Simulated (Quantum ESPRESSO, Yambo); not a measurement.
# RbCl (Pm-3m): a self-consistent loop beyond G0W0, cycle by cycle, part 2 of 2

How far does self-consistency move the gap of RbCl (Pm-3m)?

Quantum ESPRESSO 7.5 and Yambo 5.3.0; LDA and many-body steps on it, plane waves. Known limits of the many-body steps: not at the basis limit; no spin-orbit coupling; coarse k mesh.

So far. Step 4 (G0W0): The gap on the mesh goes from 4.52 eV to 7.54 eV, a correction of +3.02 eV. Step 5 (evGW0, cycle 1): Against G0W0 in Yambo (4×4×4 mesh, 97 bands, screening to 122.5 eV, Godby-Needs plasmon pole), the gap moves by +0.272 eV.

### Step 6. evGW0, cycle 2

Level of this step: evGW0 on LDA, plane waves, norm-conserving pseudopotentials (Yambo).

The corrected levels of the last cycle go back in.

The input, gw3.in:

```
HF_and_locXC
gw0
dyson
ppa
em1d
rim_cut
RandQpts= 1000000
RandGvec= 1 RL
EXXRLvcs= 48 Ry
VXCRLvcs= 192 Ry
Chimod= "HARTREE"
% BndsRnXp
 1 | 97 |
%
NGsBlkXp= 9 Ry
% LongDrXp
 1 | 1 | 1 |
%
% GbndRnge
 1 | 97 |
%
DysSolver= "n"
ExtendOut
PPAPntXp= 27.21138 eV
% QPkrange
 1 | 10 | 3 | 12 |
%
GfnQPdb= "E < ./gw2_fix/ndb.QP"
```

Command:

```bash
OMP_NUM_THREADS=1 mpirun -n 4 yambo -F gw3.in -J gw3,gw1_W -C gw3 > gw3.log
```

The program printed:

```text
 Yambo, version 5.3.0

 [02] CORE Variables Setup
 =========================

  [... cell, symmetries and grids as in the set-up ...]

  [02.05] Energies & Occupations
  ==============================

  [X] === General ===
  [X] Electronic Temperature                        :  0.000000  0.000000 [eV K]
  [X] Bosonic    Temperature                        :  0.000000  0.000000 [eV K]
  [X] Finite Temperature mode                       : no
  [X] El. density                                   :  0.26240E+24 [cm-3]
[...]
Sc bands terminator                              : no
   Sx RL components                                 :  2373

   QP @ state[ 1 ] K range                          :   1  10
   QP @ state[ 1 ] b range                          :   3  12
   GF energies kind                                 : Slater exchange(X)+Perdew & Wang(C)+ E < ./gw1/ndb.QP + @E Fit+ E < ./gw2_fix/ndb.QP + @E Fit
   GF WF`s kind                                     : Slater exchange(X)+Perdew & Wang(C)
   Xs energies kind                                 : Slater exchange(X)+Perdew & Wang(C)
   Xs WF`s kind                                     : Slater exchange(X)+Perdew & Wang(C)

 [13] Game Over & Game summary
```

Numbers from this step:

| Property | Result |
| --- | --- |
| quasiparticle gap on the mesh | 7.838 eV |
| gap of the density functional on the mesh | 4.524 eV |
| k of the valence top | 0, -0.5, -0.5 |
| k of the conduction bottom | 0, 0, 0 |
| least direct quasiparticle gap on the computed points | 7.938 eV |

Against the cycle before, the gap moves by +0.025 eV.

The program's own table gives 8.193 eV, which is too large where the input levels are shifted: this version takes Σc at the unshifted level E₀, yet steps from the shifted one. The value above is the Newton step from E₀, E₀ + Z(Σc + Σx − Vxc), rebuilt from the printed columns.

### Step 7. evGW0, cycle 3

gw4.in, as its differences from gw3.in of step 6:

```diff
@@ -27,2 +27,2 @@
 %
-GfnQPdb= "E < ./gw2_fix/ndb.QP"
+GfnQPdb= "E < ./gw3_fix/ndb.QP"
```

Command:

```bash
OMP_NUM_THREADS=1 mpirun -n 4 yambo -F gw4.in -J gw4,gw1_W -C gw4 > gw4.log
```

The program printed:

```text
 Yambo, version 5.3.0

 [02] CORE Variables Setup
 =========================

  [... cell, symmetries and grids as in the set-up ...]

  [02.05] Energies & Occupations
  ==============================

  [X] === General ===
  [X] Electronic Temperature                        :  0.000000  0.000000 [eV K]
  [X] Bosonic    Temperature                        :  0.000000  0.000000 [eV K]
  [X] Finite Temperature mode                       : no
  [X] El. density                                   :  0.26240E+24 [cm-3]
[...]
Sc bands terminator                              : no
   Sx RL components                                 :  2373

   QP @ state[ 1 ] K range                          :   1  10
   QP @ state[ 1 ] b range                          :   3  12
   GF energies kind                                 : Slater exchange(X)+Perdew & Wang(C)+ E < ./gw1/ndb.QP + @E Fit+ E < ./gw2_fix/ndb.QP + @E Fit+ E < .
   GF WF`s kind                                     : Slater exchange(X)+Perdew & Wang(C)
   Xs energies kind                                 : Slater exchange(X)+Perdew & Wang(C)
   Xs WF`s kind                                     : Slater exchange(X)+Perdew & Wang(C)

 [13] Game Over & Game summary
```

This step gave:

- quasiparticle gap on the mesh: 7.841 eV
- gap of the density functional on the mesh: 4.524 eV
- k of the valence top: 0, -0.5, -0.5
- k of the conduction bottom: 0, 0, 0
- least direct quasiparticle gap on the computed points: 7.940 eV

Against the cycle before, the gap moves by +0.002 eV.

The program's own table gives 8.198 eV, which is too large where the input levels are shifted: this version takes Σc at the unshifted level E₀, yet steps from the shifted one. The value above is the Newton step from E₀, E₀ + Z(Σc + Σx − Vxc), rebuilt from the printed columns.

### Step 8. evGW, cycle 1

This step: evGW on LDA, plane waves, norm-conserving pseudopotentials.

gw5.in, as its differences from gw4.in of step 7:

```diff
@@ -27,2 +27,3 @@
 %
-GfnQPdb= "E < ./gw3_fix/ndb.QP"
+GfnQPdb= "E < ./gw1/ndb.QP"
+XfnQPdb= "E < ./gw1/ndb.QP"
```

Command:

```bash
OMP_NUM_THREADS=1 mpirun -n 4 yambo -F gw5.in -J gw5 -C gw5 > gw5.log
```

The program printed:

```text
 Yambo, version 5.3.0

 [02] CORE Variables Setup
 =========================

  [... cell, symmetries and grids as in the set-up ...]

  [02.05] Energies & Occupations
  ==============================

  [X] === General ===
  [X] Electronic Temperature                        :  0.000000  0.000000 [eV K]
  [X] Bosonic    Temperature                        :  0.000000  0.000000 [eV K]
  [X] Finite Temperature mode                       : no
  [X] El. density                                   :  0.26240E+24 [cm-3]
[...]
Sc bands terminator                              : no
   Sx RL components                                 :  2373

   QP @ state[ 1 ] K range                          :   1  10
   QP @ state[ 1 ] b range                          :   3  12
   GF energies kind                                 : Slater exchange(X)+Perdew & Wang(C)+ E < ./gw1/ndb.QP + @E Fit
   GF WF`s kind                                     : Slater exchange(X)+Perdew & Wang(C)
   Xs energies kind                                 : Slater exchange(X)+Perdew & Wang(C)
   Xs WF`s kind                                     : Slater exchange(X)+Perdew & Wang(C)

 [15] Game Over & Game summary
```

This step gave:

| Item | Value |
| --- | --- |
| quasiparticle gap on the mesh | 8.382 eV |
| gap of the density functional on the mesh | 4.524 eV |
| k of the valence top | 0, -0.5, -0.5 |
| k of the conduction bottom | 0, 0, 0 |
| least direct quasiparticle gap on the computed points | 8.483 eV |

Against G0W0 in Yambo (4×4×4 mesh, 97 bands, screening to 122.5 eV, Godby-Needs plasmon pole), the gap moves by +0.840 eV.

The program's own table gives 8.654 eV, which is too large where the input levels are shifted: this version takes Σc at the unshifted level E₀, yet steps from the shifted one. The value above is the Newton step from E₀, E₀ + Z(Σc + Σx − Vxc), rebuilt from the printed columns.

### Step 9. evGW, cycle 2

gw6.in, as its differences from gw5.in of step 8:

```diff
@@ -27,3 +27,3 @@
 %
-GfnQPdb= "E < ./gw1/ndb.QP"
-XfnQPdb= "E < ./gw1/ndb.QP"
+GfnQPdb= "E < ./gw5_fix/ndb.QP"
+XfnQPdb= "E < ./gw5_fix/ndb.QP"
```

Command:

```bash
OMP_NUM_THREADS=1 mpirun -n 4 yambo -F gw6.in -J gw6 -C gw6 > gw6.log
```

The program printed:

```text
 Yambo, version 5.3.0

 [02] CORE Variables Setup
 =========================

  [... cell, symmetries and grids as in the set-up ...]

  [02.05] Energies & Occupations
  ==============================

  [X] === General ===
  [X] Electronic Temperature                        :  0.000000  0.000000 [eV K]
  [X] Bosonic    Temperature                        :  0.000000  0.000000 [eV K]
  [X] Finite Temperature mode                       : no
  [X] El. density                                   :  0.26240E+24 [cm-3]
[...]
Sc bands terminator                              : no
   Sx RL components                                 :  2373

   QP @ state[ 1 ] K range                          :   1  10
   QP @ state[ 1 ] b range                          :   3  12
   GF energies kind                                 : Slater exchange(X)+Perdew & Wang(C)+ E < ./gw1/ndb.QP + @E Fit+ E < ./gw5_fix/ndb.QP + @E Fit
   GF WF`s kind                                     : Slater exchange(X)+Perdew & Wang(C)
   Xs energies kind                                 : Slater exchange(X)+Perdew & Wang(C)
   Xs WF`s kind                                     : Slater exchange(X)+Perdew & Wang(C)

 [15] Game Over & Game summary
```

Numbers from this step:

```yaml
quasiparticle_gap_on_the_mesh: 8.580 eV
gap_of_the_density_functional_on_the_mesh: 4.524 eV
k_of_the_valence_top: 0, -0.5, -0.5
k_of_the_conduction_bottom: 0, 0, 0
least_direct_quasiparticle_gap_on_the_computed_points: 8.681 eV
```

Against the cycle before, the gap moves by +0.198 eV.

The program's own table gives 8.897 eV, which is too large where the input levels are shifted: this version takes Σc at the unshifted level E₀, yet steps from the shifted one. The value above is the Newton step from E₀, E₀ + Z(Σc + Σx − Vxc), rebuilt from the printed columns.

### Step 10. evGW, cycle 3

gw7.in, as its differences from gw6.in of step 9:

```diff
@@ -27,3 +27,3 @@
 %
-GfnQPdb= "E < ./gw5_fix/ndb.QP"
-XfnQPdb= "E < ./gw5_fix/ndb.QP"
+GfnQPdb= "E < ./gw6_fix/ndb.QP"
+XfnQPdb= "E < ./gw6_fix/ndb.QP"
```

Command:

```bash
OMP_NUM_THREADS=1 mpirun -n 4 yambo -F gw7.in -J gw7 -C gw7 > gw7.log
```

The program printed:

```text
 Yambo, version 5.3.0

 [02] CORE Variables Setup
 =========================

  [... cell, symmetries and grids as in the set-up ...]

  [02.05] Energies & Occupations
  ==============================

  [X] === General ===
  [X] Electronic Temperature                        :  0.000000  0.000000 [eV K]
  [X] Bosonic    Temperature                        :  0.000000  0.000000 [eV K]
  [X] Finite Temperature mode                       : no
  [X] El. density                                   :  0.26240E+24 [cm-3]
[...]
Sc bands terminator                              : no
   Sx RL components                                 :  2373

   QP @ state[ 1 ] K range                          :   1  10
   QP @ state[ 1 ] b range                          :   3  12
   GF energies kind                                 : Slater exchange(X)+Perdew & Wang(C)+ E < ./gw1/ndb.QP + @E Fit+ E < ./gw5_fix/ndb.QP + @E Fit+ E < .
   GF WF`s kind                                     : Slater exchange(X)+Perdew & Wang(C)
   Xs energies kind                                 : Slater exchange(X)+Perdew & Wang(C)
   Xs WF`s kind                                     : Slater exchange(X)+Perdew & Wang(C)

 [15] Game Over & Game summary
```

This step gave:

* quasiparticle gap on the mesh: 8.623 eV
* gap of the density functional on the mesh: 4.524 eV
* k of the valence top: 0, -0.5, -0.5
* k of the conduction bottom: 0, 0, 0
* least direct quasiparticle gap on the computed points: 8.725 eV

Against the cycle before, the gap moves by +0.044 eV.

The program's own table gives 8.950 eV, which is too large where the input levels are shifted: this version takes Σc at the unshifted level E₀, yet steps from the shifted one. The value above is the Newton step from E₀, E₀ + Z(Σc + Σx − Vxc), rebuilt from the printed columns.

### Step 11. evGW, cycle 4

gw8.in, as its differences from gw7.in of step 10:

```diff
@@ -27,3 +27,3 @@
 %
-GfnQPdb= "E < ./gw6_fix/ndb.QP"
-XfnQPdb= "E < ./gw6_fix/ndb.QP"
+GfnQPdb= "E < ./gw7_fix/ndb.QP"
+XfnQPdb= "E < ./gw7_fix/ndb.QP"
```

Command:

```bash
OMP_NUM_THREADS=1 mpirun -n 4 yambo -F gw8.in -J gw8 -C gw8 > gw8.log
```

The program printed:

```text
 Yambo, version 5.3.0

 [02] CORE Variables Setup
 =========================

  [... cell, symmetries and grids as in the set-up ...]

  [02.05] Energies & Occupations
  ==============================

  [X] === General ===
  [X] Electronic Temperature                        :  0.000000  0.000000 [eV K]
  [X] Bosonic    Temperature                        :  0.000000  0.000000 [eV K]
  [X] Finite Temperature mode                       : no
  [X] El. density                                   :  0.26240E+24 [cm-3]
[...]
Sc bands terminator                              : no
   Sx RL components                                 :  2373

   QP @ state[ 1 ] K range                          :   1  10
   QP @ state[ 1 ] b range                          :   3  12
   GF energies kind                                 : Slater exchange(X)+Perdew & Wang(C)+ E < ./gw1/ndb.QP + @E Fit+ E < ./gw5_fix/ndb.QP + @E Fit+ E < .
   GF WF`s kind                                     : Slater exchange(X)+Perdew & Wang(C)
   Xs energies kind                                 : Slater exchange(X)+Perdew & Wang(C)
   Xs WF`s kind                                     : Slater exchange(X)+Perdew & Wang(C)

 [15] Game Over & Game summary
```

Numbers from this step:

| Property | Result |
| --- | --- |
| quasiparticle gap on the mesh | 8.633 eV |
| gap of the density functional on the mesh | 4.524 eV |
| k of the valence top | 0, -0.5, -0.5 |
| k of the conduction bottom | 0, 0, 0 |
| least direct quasiparticle gap on the computed points | 8.735 eV |

Against the cycle before, the gap moves by +0.010 eV.

The program's own table gives 8.962 eV, which is too large where the input levels are shifted: this version takes Σc at the unshifted level E₀, yet steps from the shifted one. The value above is the Newton step from E₀, E₀ + Z(Σc + Σx − Vxc), rebuilt from the printed columns.

### Step 12. Side by side

| run | mesh | bands | screening cutoff (eV) | DFT gap (eV) | gap on the mesh (eV) | direct (eV) |
| --- | --- | --- | --- | --- | --- | --- |
| G0W0 | 4×4×4 | 97 | 122.5 | 4.524 | 7.541 | 7.638 |
| evGW0, cycle 1 | 4×4×4 | 97 | 122.5 | 4.524 | 7.813 | 7.913 |
| evGW0, cycle 2 | 4×4×4 | 97 | 122.5 | 4.524 | 7.838 | 7.938 |
| evGW0, cycle 3 | 4×4×4 | 97 | 122.5 | 4.524 | 7.841 | 7.940 |
| evGW, cycle 1 | 4×4×4 | 97 | 122.5 | 4.524 | 8.382 | 8.483 |
| evGW, cycle 2 | 4×4×4 | 97 | 122.5 | 4.524 | 8.580 | 8.681 |
| evGW, cycle 3 | 4×4×4 | 97 | 122.5 | 4.524 | 8.623 | 8.725 |
| evGW, cycle 4 | 4×4×4 | 97 | 122.5 | 4.524 | 8.633 | 8.735 |

### Step 13. Results

| Property | Result |
| --- | --- |
| G0W0 | 7.541 eV |
| evGW0, cycle 1 | 7.813 eV |
| evGW0, cycle 2 | 7.838 eV |
| evGW0, cycle 3 | 7.841 eV |
| evGW, cycle 1 | 8.382 eV |
| evGW, cycle 2 | 8.580 eV |
| evGW, cycle 3 | 8.623 eV |
| evGW, cycle 4 | 8.633 eV |
| known limits | not at the basis limit; no spin-orbit coupling; coarse k mesh |

What this shows: evGW0 ends at 7.84 eV, +0.30 eV from G0W0, after 3 cycles; the last moved the gap by 0.002 eV. evGW ends at 8.63 eV, +1.09 eV from G0W0, after 4 cycles; the last moved the gap by 0.010 eV. Bands and cutoff are finite, so the gap is not at the basis limit. The miss can reach some tenths of an eV and take either sign; the mesh is an error of its own. The 4×4×4 mesh is coarse for this cell, which bears on the long-range parts of exchange and screening. The many-body steps are scalar-relativistic: spin-orbit coupling is not in them.

[Paths, hosts, dates, memory and timing lines, banners, echoed tables and standing remarks are left out of the program output.]

[Logs are printed without paths, hosts, clocks, repeated set-up lines and the standing remarks that a program may print on its own settings, such as how far it seeks lower states.]

[Runs of the session that timed out or met a known fault of the program may be left out.]

[Hosts, paths, dates, database ids (printed as entryN), source tags and the programs' standing remarks are cut or masked in the printed files.]
